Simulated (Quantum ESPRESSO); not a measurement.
# KZnF3 (Pm-3m): functionals and potentials for phonons, part 2 of 4

Wanted: the same phonon run on KZnF3 (Pm-3m) at several levels.

Quantum ESPRESSO 7.5; DFT LDA, scalar-relativistic, plane waves, PseudoDojo norm-conserving pseudopotentials.

So far. Step 2 (A probe with smearing): A gap of 3.7 eV opens on this mesh, so the crystal is taken as an insulator; the start stands at -5.1 GPa. Step 4 (Self-consistent run for the response): The cell stands at -0.008 GPa, close enough for phonons.

## (5) Linear response at Γ

At q = 0 one unit cell holds all displacements; symmetry groups them into irreducible representations that are solved one by one. The response to a field gives ε∞ and the Born charges, which polar modes need.

ph.in reads:

```
phonons
&inputph
   prefix = 'x'
   outdir = './tmp'
   fildyn = 'g.dyn'
   tr2_ph = 1.0d-18
   epsil = .true.
/
0.000000000000 0.000000000000 0.000000000000
```

On the command line:

```console
OMP_NUM_THREADS=1 mpirun -n 8 ph.x -nk 8 -in ph.in > ph.out
```

The log of the run:

```text
[banners, grids, parts of the stress and lines that vanish by symmetry left out]
[banner, memory and clock lines left out]
Program PHONON v.7.5

     ./tmp/x.save/

     IMPORTANT: XC functional enforced from input :
     Exchange-correlation= PW
                           (   1   4   0   0   0   0   0)
     Any further DFT definition will be discarded
     Please, verify this is what you really want

     G-vector sticks info

     Reading collected, re-writing distributed wavefunctions in ./tmp/

     Number and degeneracy of irreps per q-point
       N         xq(1)         xq(2)         xq(3)   N irreps
       1   0.000000000   0.000000000   0.000000000       5
        3   3   3   3   3

     Calculation of q =    0.0000000   0.0000000   0.0000000

     phonons

     bravais-lattice index     =            1
     lattice parameter (alat)  =       7.5014  a.u.
     unit-cell volume          =     422.1046 (a.u.)^3
     number of atoms/cell      =            5
     number of atomic types    =            3
     kinetic-energy cut-off    =      84.0000  Ry
     charge density cut-off    =     336.0000  Ry
     convergence threshold     =      1.0E-18
     beta                      =       0.7000
     number of iterations used =            4
     Exchange-correlation= PW
                           (   1   4   0   0   0   0   0)

     celldm(1)=    7.50136  celldm(2)=    0.00000  celldm(3)=    0.00000
     celldm(4)=    0.00000  celldm(5)=    0.00000  celldm(6)=    0.00000

     crystal axes: (cart. coord. in units of alat)
               a(1) = (  1.0000  0.0000  0.0000 )
               a(2) = (  0.0000  1.0000  0.0000 )
               a(3) = (  0.0000  0.0000  1.0000 )

     reciprocal axes: (cart. coord. in units 2 pi/alat)
               b(1) = (  1.0000  0.0000  0.0000 )
               b(2) = (  0.0000  1.0000  0.0000 )
               b(3) = (  0.0000  0.0000  1.0000 )

     Atoms inside the unit cell:

     Cartesian axes

     site n.  atom      mass           positions (alat units)
        1  K      39.0983   tau(    1) = (    0.00000    0.00000    0.00000  )
        2  Zn     65.3800   tau(    2) = (    0.50000    0.50000    0.50000  )
        3  F      18.9984   tau(    3) = (    0.50000    0.50000    0.00000  )
        4  F      18.9984   tau(    4) = (    0.00000    0.50000    0.50000  )
        5  F      18.9984   tau(    5) = (    0.50000    0.00000    0.50000  )

     Computing dynamical matrix for
                    q = (   0.0000000   0.0000000   0.0000000 )

     49 Sym.Ops. (with q -> -q+G )

     G cutoff =  478.9163  (  43819 G-vectors)     FFT grid: ( 45, 45, 45)
     number of k points=    20
                       cart. coord. in units 2pi/alat
        k(    1) = (   0.0000000   0.0000000   0.0000000), wk =   0.0092593
        k(    2) = (   0.0000000   0.0000000   0.1666667), wk =   0.0555556
        k(    3) = (   0.0000000   0.0000000   0.3333333), wk =   0.0555556
        [... further k-points left out ...]

     PseudoPot. # 1 for K  read from file:
     ./pseudo/K.upf
     Pseudo is Norm-conserving + core correction, Zval =  9.0

     PseudoPot. # 2 for Zn read from file:
     ./pseudo/Zn.upf
     Pseudo is Norm-conserving + core correction, Zval = 20.0

     PseudoPot. # 3 for F  read from file:
     ./pseudo/F.upf
     Pseudo is Norm-conserving + core correction, Zval =  7.0

     Mode symmetry, O_h (m-3m)  point group:

     Electric field:
     Dielectric constant
     Born effective charges as d Force / d E

     Atomic displacements:
     There are    5 irreducible representations

     Representation     1      3 modes -  To be done

     Representation     2      3 modes -  To be done

     Representation     3      3 modes -  To be done

     Representation     4      3 modes -  To be done

     Representation     5      3 modes -  To be done

     Alpha used in Ewald sum =   2.8000

     Electric Fields Calculation

      iter #   1   av.it.:   8.5
      thresh= 1.000E-02 alpha_mix =  0.700 |ddv_scf|^2 =  1.714E-08

      [... iterations left out ...]
      iter #   8   av.it.:  17.1
      thresh= 3.050E-10 alpha_mix =  0.700 |ddv_scf|^2 =  5.383E-19

     End of electric fields calculation

          Dielectric constant in cartesian axis

          (       2.455476487       0.000000000       0.000000000 )
          (       0.000000000       2.455476487       0.000000000 )
          (       0.000000000       0.000000000       2.455476487 )

          Effective charges (d Force / dE) in cartesian axis without acoustic sum rule applied (asr)

           atom    1  K     Mean Z*:        1.20572
      Ex  (        1.20572        0.00000        0.00000 )
      Ey  (        0.00000        1.20572        0.00000 )
      Ez  (        0.00000        0.00000        1.20572 )
           atom    2  Zn    Mean Z*:        2.29661
      Ex  (        2.29661        0.00000        0.00000 )
      Ey  (        0.00000        2.29661        0.00000 )
      Ez  (        0.00000        0.00000        2.29661 )
           atom    3  F     Mean Z*:       -1.16709
      Ex  (       -0.90035        0.00000        0.00000 )
      Ey  (        0.00000       -0.90035        0.00000 )
      Ez  (        0.00000        0.00000       -1.70058 )
           atom    4  F     Mean Z*:       -1.16709
      Ex  (       -1.70058        0.00000        0.00000 )
      Ey  (        0.00000       -0.90035        0.00000 )
      Ez  (        0.00000        0.00000       -0.90035 )
           atom    5  F     Mean Z*:       -1.16709
      Ex  (       -0.90035        0.00000        0.00000 )
      Ey  (        0.00000       -1.70058        0.00000 )
      Ez  (        0.00000        0.00000       -0.90035 )

          Effective charges Sum: Mean:        0.00104
              0.00104        0.00000        0.00000
              0.00000        0.00104        0.00000
              0.00000        0.00000        0.00104

          Effective charges (d Force / dE) in cartesian axis with asr applied:
           atom    1  K     Mean Z*:        1.20551
      E*x (        1.20551        0.00000        0.00000 )
      E*y (        0.00000        1.20551        0.00000 )
      E*z (        0.00000        0.00000        1.20551 )
           atom    2  Zn    Mean Z*:        2.29640
      E*x (        2.29640        0.00000        0.00000 )
      E*y (        0.00000        2.29640        0.00000 )
      E*z (        0.00000        0.00000        2.29640 )
           atom    3  F     Mean Z*:       -1.16730
      E*x (       -0.90056        0.00000        0.00000 )
      E*y (        0.00000       -0.90056        0.00000 )
      E*z (        0.00000        0.00000       -1.70079 )
           atom    4  F     Mean Z*:       -1.16730
      E*x (       -1.70079        0.00000        0.00000 )
      E*y (        0.00000       -0.90056        0.00000 )
      E*z (        0.00000        0.00000       -0.90056 )
           atom    5  F     Mean Z*:       -1.16730
      E*x (       -0.90056        0.00000        0.00000 )
      E*y (        0.00000       -1.70079        0.00000 )
      E*z (        0.00000        0.00000       -0.90056 )

     Representation #   1 modes #   1   2   3

     Self-consistent Calculation

      iter #   1   av.it.:   9.1
      thresh= 1.000E-02 alpha_mix =  0.700 |ddv_scf|^2 =  4.972E-07

      [... iterations left out ...]
      iter #   9   av.it.:  17.5
      thresh= 1.338E-10 alpha_mix =  0.700 |ddv_scf|^2 =  6.005E-20

     End of self-consistent calculation

     Convergence has been achieved

     Representation #   2 modes #   4   5   6

     Self-consistent Calculation

      iter #   1   av.it.:  10.9
      thresh= 1.000E-02 alpha_mix =  0.700 |ddv_scf|^2 =  8.099E-06

      [... iterations left out ...]
      iter #   9   av.it.:  17.2
      thresh= 3.978E-10 alpha_mix =  0.700 |ddv_scf|^2 =  3.381E-19

     End of self-consistent calculation

     Convergence has been achieved

     Representation #   3 modes #   7   8   9

     Self-consistent Calculation

      iter #   1   av.it.:   7.4
      thresh= 1.000E-02 alpha_mix =  0.700 |ddv_scf|^2 =  5.747E-07

      [... iterations left out ...]
      iter #   8   av.it.:  17.4
      thresh= 4.883E-10 alpha_mix =  0.700 |ddv_scf|^2 =  4.419E-19

     End of self-consistent calculation

     Convergence has been achieved

     Representation #   4 modes #  10  11  12

     Self-consistent Calculation

      iter #   1   av.it.:   9.6
      thresh= 1.000E-02 alpha_mix =  0.700 |ddv_scf|^2 =  1.058E-06

      [... iterations left out ...]
      iter #   9   av.it.:  17.3
      thresh= 1.492E-10 alpha_mix =  0.700 |ddv_scf|^2 =  1.057E-19

     End of self-consistent calculation

     Convergence has been achieved

     Representation #   5 modes #  13  14  15

     Self-consistent Calculation

      iter #   1   av.it.:   8.8
      thresh= 1.000E-02 alpha_mix =  0.700 |ddv_scf|^2 =  3.510E-07

      [... iterations left out ...]
      iter #   7   av.it.:  17.8
      thresh= 1.777E-10 alpha_mix =  0.700 |ddv_scf|^2 =  3.321E-20

     End of self-consistent calculation

     Convergence has been achieved

     Number of q in the star =    1
     List of q in the star:
          1   0.000000000   0.000000000   0.000000000

          Dielectric constant in cartesian axis

          (       2.455476487       0.000000000       0.000000000 )
          (       0.000000000       2.455476487       0.000000000 )
          (       0.000000000       0.000000000       2.455476487 )

          Effective charges (d Force / dE) in cartesian axis without acoustic sum rule applied (asr)

           atom    1  K     Mean Z*:        1.20572
      Ex  (        1.20572        0.00000        0.00000 )
      Ey  (        0.00000        1.20572        0.00000 )
      Ez  (        0.00000        0.00000        1.20572 )
           atom    2  Zn    Mean Z*:        2.29661
      Ex  (        2.29661        0.00000        0.00000 )
      Ey  (        0.00000        2.29661        0.00000 )
      Ez  (        0.00000        0.00000        2.29661 )
           atom    3  F     Mean Z*:       -1.16709
      Ex  (       -0.90035        0.00000        0.00000 )
      Ey  (        0.00000       -0.90035        0.00000 )
      Ez  (        0.00000        0.00000       -1.70058 )
           atom    4  F     Mean Z*:       -1.16709
      Ex  (       -1.70058        0.00000        0.00000 )
      Ey  (        0.00000       -0.90035        0.00000 )
      Ez  (        0.00000        0.00000       -0.90035 )
           atom    5  F     Mean Z*:       -1.16709
      Ex  (       -0.90035        0.00000        0.00000 )
      Ey  (        0.00000       -1.70058        0.00000 )
      Ez  (        0.00000        0.00000       -0.90035 )

          Effective charges Sum: Mean:        0.00104
              0.00104        0.00000        0.00000
              0.00000        0.00104        0.00000
              0.00000        0.00000        0.00104

          Effective charges (d Force / dE) in cartesian axis with asr applied:
           atom    1  K     Mean Z*:        1.20551
      E*x (        1.20551        0.00000        0.00000 )
      E*y (        0.00000        1.20551        0.00000 )
      E*z (        0.00000        0.00000        1.20551 )
           atom    2  Zn    Mean Z*:        2.29640
      E*x (        2.29640        0.00000        0.00000 )
      E*y (        0.00000        2.29640        0.00000 )
      E*z (        0.00000        0.00000        2.29640 )
           atom    3  F     Mean Z*:       -1.16730
      E*x (       -0.90056        0.00000        0.00000 )
      E*y (        0.00000       -0.90056        0.00000 )
      E*z (        0.00000        0.00000       -1.70079 )
           atom    4  F     Mean Z*:       -1.16730
      E*x (       -1.70079        0.00000        0.00000 )
      E*y (        0.00000       -0.90056        0.00000 )
      E*z (        0.00000        0.00000       -0.90056 )
           atom    5  F     Mean Z*:       -1.16730
      E*x (       -0.90056        0.00000        0.00000 )
      E*y (        0.00000       -1.70079        0.00000 )
      E*z (        0.00000        0.00000       -0.90056 )

     Diagonalizing the dynamical matrix

     q = (    0.000000000   0.000000000   0.000000000 )

 **************************************************************************
     freq (    1) =       0.067928 [THz] =       2.265827 [cm-1]
     freq (    2) =       0.067928 [THz] =       2.265827 [cm-1]
     freq (    3) =       0.067928 [THz] =       2.265827 [cm-1]
     freq (    4) =       3.839055 [THz] =     128.057091 [cm-1]
     freq (    5) =       3.839055 [THz] =     128.057091 [cm-1]
     freq (    6) =       3.839055 [THz] =     128.057091 [cm-1]
     freq (    7) =       4.372368 [THz] =     145.846499 [cm-1]
     freq (    8) =       4.372368 [THz] =     145.846499 [cm-1]
     freq (    9) =       4.372368 [THz] =     145.846499 [cm-1]
     freq (   10) =       5.460944 [THz] =     182.157494 [cm-1]
     freq (   11) =       5.460944 [THz] =     182.157494 [cm-1]
     freq (   12) =       5.460944 [THz] =     182.157494 [cm-1]
     freq (   13) =      13.715119 [THz] =     457.487118 [cm-1]
     freq (   14) =      13.715119 [THz] =     457.487118 [cm-1]
     freq (   15) =      13.715119 [THz] =     457.487118 [cm-1]
 **************************************************************************

     Mode symmetry, O_h (m-3m)  point group:

     freq (   1-   3) =          2.3  [cm-1]   --> T_1u G_15  G_4- I
     freq (   4-   6) =        128.1  [cm-1]   --> T_1u G_15  G_4- I
     freq (   7-   9) =        145.8  [cm-1]   --> T_2u G_25  G_5-
     freq (  10-  12) =        182.2  [cm-1]   --> T_1u G_15  G_4- I
     freq (  13-  15) =        457.5  [cm-1]   --> T_1u G_15  G_4- I
```

Run time: 7.4 min. Hardware: 8 MPI ranks of Arm Neoverse V2, shared host; 59 min of CPU time.

This step gave:

| Quantity | Value |
| --- | --- |
| miss of the charge sum rule | 0.001050 e |
| largest acoustic frequency at the zone centre before the sum rule | 2.27 cm⁻¹ |
| highest optical zone-centre mode (no LO-TO term) | 457.5 cm⁻¹ |
| lowest optical zone-centre mode | 128.1 cm⁻¹ |
| mean high-frequency dielectric constant | 2.455 |
| largest Born charge in size (third of the trace) | 2.297 e |

Born charge (rows field, columns displacement), before the sum rule (e), principal values of the symmetric part by kind of site:

| atom | atoms with these values | low | middle | high | mean |
| --- | --- | --- | --- | --- | --- |
| K1 | 1 | 1.21 | 1.21 | 1.21 | 1.21 |
| Zn2 | 1 | 2.30 | 2.30 | 2.30 | 2.30 |
| F3 | 3 | -1.70 | -0.90 | -0.90 | -1.17 |

In full for Zn2:

```
2.30 0.00 0.00
0.00 2.30 0.00
0.00 0.00 2.30
```

High-frequency dielectric tensor:

```
2.46 0.00 0.00
0.00 2.46 0.00
0.00 0.00 2.46
```

The acoustic modes at Γ come out as far as 2.3 cm⁻¹ from zero, where they should vanish, a small numerical error; the Born charges miss their sum rule by 0.0010 e, which is good.

## (6) Zone-centre analysis

A rigid shift of the crystal must cost nothing, but grids and finite bases break this; the acoustic sum rule is imposed before the matrix is diagonalised again. With Born charges the intensities follow, and the static dielectric tensor.

dynmat.in reads:

```
&input
   fildyn = 'g.dyn'
   asr = 'simple'
   fileig = 'dynmat.eig'
   lperm = .true.
/
```

On the command line:

```console
dynmat.x -in dynmat.in > dynmat.out
```

The log of the run:

```text
[banner, memory and clock lines left out]
Program DYNMAT v.7.5

     Reading Dynamical Matrix from file g.dyn
     ...Force constants read
     ...epsilon and Z* read
     A direction for q was not specified:TO-LO splitting will be absent

     Polarizability (A^3 units)
     multiply by 0.673329 for Clausius-Mossotti correction
         7.244674    0.000000    0.000000
         0.000000    7.244674    0.000000
         0.000000    0.000000    7.244674

     IR activities are in (D/A)^2/amu units

# mode   [cm-1]    [THz]      IR
    1     -0.00   -0.0000    0.0000
    2     -0.00   -0.0000    0.0000
    3      0.00    0.0000    0.0000
    4    128.07    3.8393    1.3812
    5    128.07    3.8393    1.3812
    6    128.07    3.8393    1.3812
    7    145.87    4.3731    0.0000
    8    145.87    4.3731    0.0000
    9    145.87    4.3731    0.0000
   10    182.15    5.4606    3.2800
   11    182.15    5.4606    3.2800
   12    182.15    5.4606    3.2800
   13    457.49   13.7152    3.5398
   14    457.49   13.7152    3.5398
   15    457.49   13.7152    3.5398

Electronic dielectric permittivity tensor (relative, adimensional)
         2.455476    0.000000    0.000000
         0.000000    2.455476    0.000000
         0.000000    0.000000    2.455476

 ... with zone-center polar mode contributions
         9.274647   -0.000000   -0.000000
        -0.000000    9.274647    0.000000
        -0.000000    0.000000    9.274647

[end of the log left out, with the tail of the file of modes that dynmat.x writes under the same name]
```

Elapsed: 0.47 s, on 1 thread.

Numbers from this step:

```
mean static dielectric constant : 9.275
```

Unit eigenvectors of the mass-weighted matrix after the sum rule; no LO-TO term. The modes at Γ (shares of kinetic energy by element, %):

| mode | frequency (cm⁻¹) | symmetry | K % | Zn % | F % |
| --- | --- | --- | --- | --- | --- |
| 1 | 0.0 | acoustic | 24 | 40 | 35 |
| 2 | 0.0 | acoustic | 24 | 40 | 35 |
| 3 | 0.0 | acoustic | 24 | 40 | 35 |
| 4 | 128.1 | T1u | 76 | 10 | 14 |
| 5 | 128.1 | T1u | 76 | 10 | 14 |
| 6 | 128.1 | T1u | 76 | 10 | 14 |
| 7 | 145.9 | T2u | 0 | 0 | 100 |
| 8 | 145.9 | T2u | 0 | 0 | 100 |
| 9 | 145.9 | T2u | 0 | 0 | 100 |
| 10 | 182.2 | T1u | 0 | 38 | 62 |
| 11 | 182.2 | T1u | 0 | 38 | 62 |
| 12 | 182.2 | T1u | 0 | 38 | 62 |
| 13 | 457.5 | T1u | 0 | 11 | 89 |
| 14 | 457.5 | T1u | 0 | 11 | 89 |
| 15 | 457.5 | T1u | 0 | 11 | 89 |

Displacements in mode 4 (128.1 cm⁻¹), the largest set to 1:
```
K1  -0.37  1.00 -0.01
Zn2  0.11 -0.29  0.00
F3   0.14 -0.37  0.00
F4   0.12 -0.37  0.00
F5   0.14 -0.32  0.00
```

Displacements in mode 9 (145.9 cm⁻¹), the largest set to 1:
```
K1   0.00  0.00  0.00
Zn2  0.00  0.00  0.00
F3  -0.02 -0.03  0.00
F4   0.00  0.03  1.00
F5   0.02  0.00 -1.00
```

Degenerate modes summed, no LO-TO term. Infrared lines, with heights relative to the strongest:

| position (cm⁻¹) | lines merged | label | IR intensity, relative |
| --- | --- | --- | --- |
| 128 | 3 | T1u | 39 |
| 146 | 3 | T2u | 0.0 |
| 182 | 3 | T1u | 93 |
| 457 | 3 | T1u | 100 |

Static dielectric tensor (ions relaxed, fixed cell):

```
9.27 0.00 0.00
0.00 9.27 0.00
0.00 0.00 9.27
```

The rule moves no optical mode by more than 0.1 cm⁻¹.

## (7) Modes along a direction of q (1 0 0)

A longitudinal polar mode sets up a macroscopic field that stiffens it; the term hangs on the direction from which q goes to zero.

dynmat.in reads:

```
&input
   fildyn = 'g.dyn'
   asr = 'simple'
   fileig = 'dynmat.eig'
   q(1) = 1.0
   q(2) = 0.0
   q(3) = 0.0
/
```

On the command line:

```console
dynmat.x -in dynmat.in > dynmat.out
```

The log of the run:

```text
[banner, memory and clock lines left out]
Program DYNMAT v.7.5

     Reading Dynamical Matrix from file g.dyn
     ...Force constants read
     ...epsilon and Z* read

     Polarizability (A^3 units)
     multiply by 0.673329 for Clausius-Mossotti correction
         7.244674    0.000000    0.000000
         0.000000    7.244674    0.000000
         0.000000    0.000000    7.244674

     IR activities are in (D/A)^2/amu units

# mode   [cm-1]    [THz]      IR
    1     -0.00   -0.0000    0.0000
    2      0.00    0.0000    0.0000
    3      0.00    0.0000    0.0000
    4    128.07    3.8393    1.3812
    5    128.07    3.8393    1.3812
    6    142.76    4.2799    0.0483
    7    145.87    4.3731    0.0000
    8    145.87    4.3731    0.0000
    9    145.87    4.3731    0.0000
   10    182.15    5.4606    3.2800
   11    182.15    5.4606    3.2800
   12    276.61    8.2924    2.2259
   13    457.49   13.7152    3.5398
   14    457.49   13.7152    3.5398
   15    525.23   15.7460    5.9268

[end of the log left out, with the tail of the file of modes that dynmat.x writes under the same name]
```

Run time: 0.47 s. Hardware: 1 thread.

This step gave:

```yaml
highest_mode_moved_by_the_lo_to_term: 525.2 cm⁻¹
```

Zone-centre frequencies as printed; negative means imaginary. Modes:

| mode | frequency (cm⁻¹) |
| --- | --- |
| 1 | 0 |
| 2 | 0 |
| 3 | 0 |
| 4 | 128.1 |
| 5 | 128.1 |
| 6 | 142.8 |
| 7 | 145.9 |
| 8 | 145.9 |
| 9 | 145.9 |
| 10 | 182.2 |
| 11 | 182.2 |
| 12 | 276.6 |
| 13 | 457.5 |
| 14 | 457.5 |
| 15 | 525.2 |

The field moves 3 modes; the highest of them now lies at 525 cm⁻¹, where the highest that moved away lay at 458.

(Part 2 of 4 ends here.)

[Host names and launcher messages were left out of these logs when they were recorded.]

[Logs are printed without paths, hosts, clocks, repeated set-up lines and the standing remarks that a program may print on its own settings, such as how far it seeks lower states.]

[Hosts, paths, dates, database ids (printed as entryN), source tags and the programs' standing remarks are cut or masked in the printed files.]
